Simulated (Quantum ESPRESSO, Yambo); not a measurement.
# A GW run on BeTe (F-43m) in Yambo, with inputs changed

What do changed inputs do to GW on BeTe (F-43m)?

Main program and level: Yambo 5.3.0; PBE and many-body steps on it, plane waves.

Report form: the programs' logs are mostly left out.

The database entry behind the starting cell differs from later determinations by our own check (an axis about 1.5 % short against later determinations), so it need not match the best structure at ambient conditions.

## Step 1: Set-up

Symmetry: F-43m, No. 216, cubic system. The conventional cell has a = 5.540 Å, b = 5.540 Å, c = 5.540 Å, α = 90.00°, β = 90.00°, γ = 90.00°. Be has 4 Te at 2.40 Å nearest. Nearest to Te lie 4 Be at 2.40 Å. Farther neighbours and most contacts between anions are not listed.

As a file:

```cif
data_structure
_symmetry_space_group_name_H-M 'F-43m'
_symmetry_Int_Tables_number 216
_cell_length_a 5.5400
_cell_length_b 5.5400
_cell_length_c 5.5400
_cell_angle_alpha 90.000
_cell_angle_beta 90.000
_cell_angle_gamma 90.000
_cell_volume 170.03
loop_
_atom_site_label
_atom_site_type_symbol
_atom_site_symmetry_multiplicity
_atom_site_Wyckoff_symbol
_atom_site_fract_x
_atom_site_fract_y
_atom_site_fract_z
_atom_site_occupancy
Be1 Be 4 a 0.00000 0.00000 0.00000 1
Te1 Te 4 d 0.25000 0.25000 0.75000 1
```

The cell and positions come from the Crystallography Open Database and are kept as given unless a step says otherwise. Spin-orbit coupling is left out unless a step names it.

## Step 2: Base

This step: Yambo 5.3.0; G0W0 on PBE, plane waves, norm-conserving pseudopotentials.

Now the one-shot GW correction: screening in the RPA, then the self-energy of the levels asked for.

Contents of gw2.in:

```
HF_and_locXC
gw0
dyson
ppa
em1d
rim_cut
RandQpts= 1000000
RandGvec= 1 RL
EXXRLvcs= 76 Ry
VXCRLvcs= 304 Ry
Chimod= "HARTREE"
% BndsRnXp
 1 | 121 |
%
NGsBlkXp= 10.5 Ry
% LongDrXp
 1 | 1 | 1 |
%
% GbndRnge
 1 | 121 |
%
DysSolver= "n"
ExtendOut
PPAPntXp= 27.21138 eV
% QPkrange
 1 | 1 | 9 | 12 |
 7 | 7 | 9 | 12 |
%
```

Command:

```bash
> OMP_NUM_THREADS=1 mpirun -n 4 yambo -F gw2.in -J gw2 -C gw2 > gw2.log
```

Elapsed: 46 s, on 4 MPI ranks of Arm Neoverse V2, shared host; peak memory 1.5 GiB.

Numbers from this step:

| Quantity | Value |
| --- | --- |
| G0W0 gap on the points computed | 3.235 eV |
| starting gap on the mesh | 1.864 eV |
| k of the valence top | 0, 0, 0 |
| k of the conduction bottom | 0, -0.5, -0.5 |
| least direct G0W0 gap on the computed points | 5.248 eV |
| Z at the valence top | 0.8091 |
| Z at the conduction bottom | 0.8203 |

The gap on the mesh goes from 1.86 eV to 3.23 eV, a correction of +1.37 eV.

## Step 3: Fewer bands in the self-energy

gw6.in, as its differences from gw2.in of step 2:

```diff
@@ -19,3 +19,3 @@
 % GbndRnge
- 1 | 121 |
+ 1 | 30 |
 %
```

Command:

```bash
> OMP_NUM_THREADS=1 mpirun -n 4 yambo -F gw6.in -J gw6,gw2_W -C gw6 > gw6.log
```

Wall time 7 s (4 MPI ranks); peak memory 1.4 GiB.

Numbers from this step:

- G0W0 gap on the points computed: 3.030 eV
- starting gap on the mesh: 1.864 eV
- k of the valence top: 0, 0, 0
- k of the conduction bottom: 0, -0.5, -0.5
- least direct G0W0 gap on the computed points: 5.173 eV
- Z at the valence top: 0.8150
- Z at the conduction bottom: 0.8244

## Step 4: Damping of G

gw7.in, as its differences from gw6.in of step 3:

```diff
@@ -19,3 +19,3 @@
 % GbndRnge
- 1 | 30 |
+ 1 | 121 |
 %
@@ -28 +28,2 @@
 %
+GDamping= 1.0 eV
```

Command:

```bash
> OMP_NUM_THREADS=1 mpirun -n 4 yambo -F gw7.in -J gw7,gw2_W -C gw7 > gw7.log
```

Wall time 19 s (4 MPI ranks); peak memory 1.4 GiB.

This step gave:

```
G0W0 gap on the points computed              : 3.243 eV
starting gap on the mesh                     : 1.864 eV
k of the valence top                         : 0, 0, 0
k of the conduction bottom                   : 0, -0.5, -0.5
least direct G0W0 gap on the computed points : 5.257 eV
```

Against G0W0 in Yambo (4×4×4 mesh, 121 bands, screening to 142.9 eV, Godby-Needs plasmon pole), the gap moves by +0.008 eV.

## Step 5: Cutoff typed in the wrong unit

gw8.in, as its differences from gw7.in of step 4:

```diff
@@ -14,3 +14,3 @@
 %
-NGsBlkXp= 10.5 Ry
+NGsBlkXp= 10.5 mRy
 % LongDrXp
@@ -28,2 +28 @@
 %
-GDamping= 1.0 eV
```

Command:

```bash
> OMP_NUM_THREADS=1 mpirun -n 4 yambo -F gw8.in -J gw8 -C gw8 > gw8.log
```

It took 26 s on 4 MPI ranks; peak memory 1.5 GiB; 1.7 min of CPU time.

The run ended normally, though the input holds a fault or crude settings.

The fault put into this input: cutoff typed in the wrong unit. It printed a gap of 3.05 eV, an artefact of the input.

## Step 6: Side by side

Times are wall times on 4 MPI ranks of Arm Neoverse V2, shared host, good to a factor of about two.

```csv
run,mesh,bands,screening cutoff (eV),DFT gap (eV),gap on the mesh (eV),direct (eV),time
base,4×4×4,121,142.9,1.864,3.235,5.248,46 s
fewer bands in the self-energy,4×4×4,30,142.9,1.864,3.030,5.173,7 s
damping of G,4×4×4,121,142.9,1.864,3.243,5.257,19 s
```

## Step 7: What came out

- base: 3.235 eV
- fewer bands in the self-energy: 3.030 eV
- damping of G: 3.243 eV
- known limits: not at the basis limit; exchange with frozen shells missing; no spin-orbit coupling; coarse k mesh

What this shows: Fewer bands in the self-energy: −0.205 eV against base (keys changed: GbndRnge). Damping of G: +0.008 eV against base (keys changed: GDamping). Bands and cutoff are finite, so the gap is not at the basis limit. The miss can reach some tenths of an eV and take either sign; the mesh is an error of its own. In the G0W0 runs levels were corrected at 2 k points alone, so a gap called «on the mesh» is the least over those, and an edge elsewhere would be missed. The 4×4×4 mesh is coarse for this cell, which bears on the long-range parts of exchange and screening. The norm-conserving file of at least one element keeps a d shell over frozen s and p shells of the same row. Exchange with those shells is missing from the self-energy, an error of 0.3 to 0.9 eV in cases checked, whose sign depends on which edge lies on those atoms. The many-body steps are scalar-relativistic: spin-orbit coupling is not in them.

[Paths, hosts, dates, memory and timing lines, banners, echoed tables and standing remarks are left out of the program output.]

[Logs are printed without paths, hosts, clocks, repeated set-up lines and the standing remarks that a program may print on its own settings, such as how far it seeks lower states.]

[Runs of the session that timed out or met a known fault of the program may be left out.]

[Hosts, paths, dates, database ids (printed as entryN), source tags and the programs' standing remarks are cut or masked in the printed files.]

[This study's Quantum ESPRESSO runs used version 7.5.]
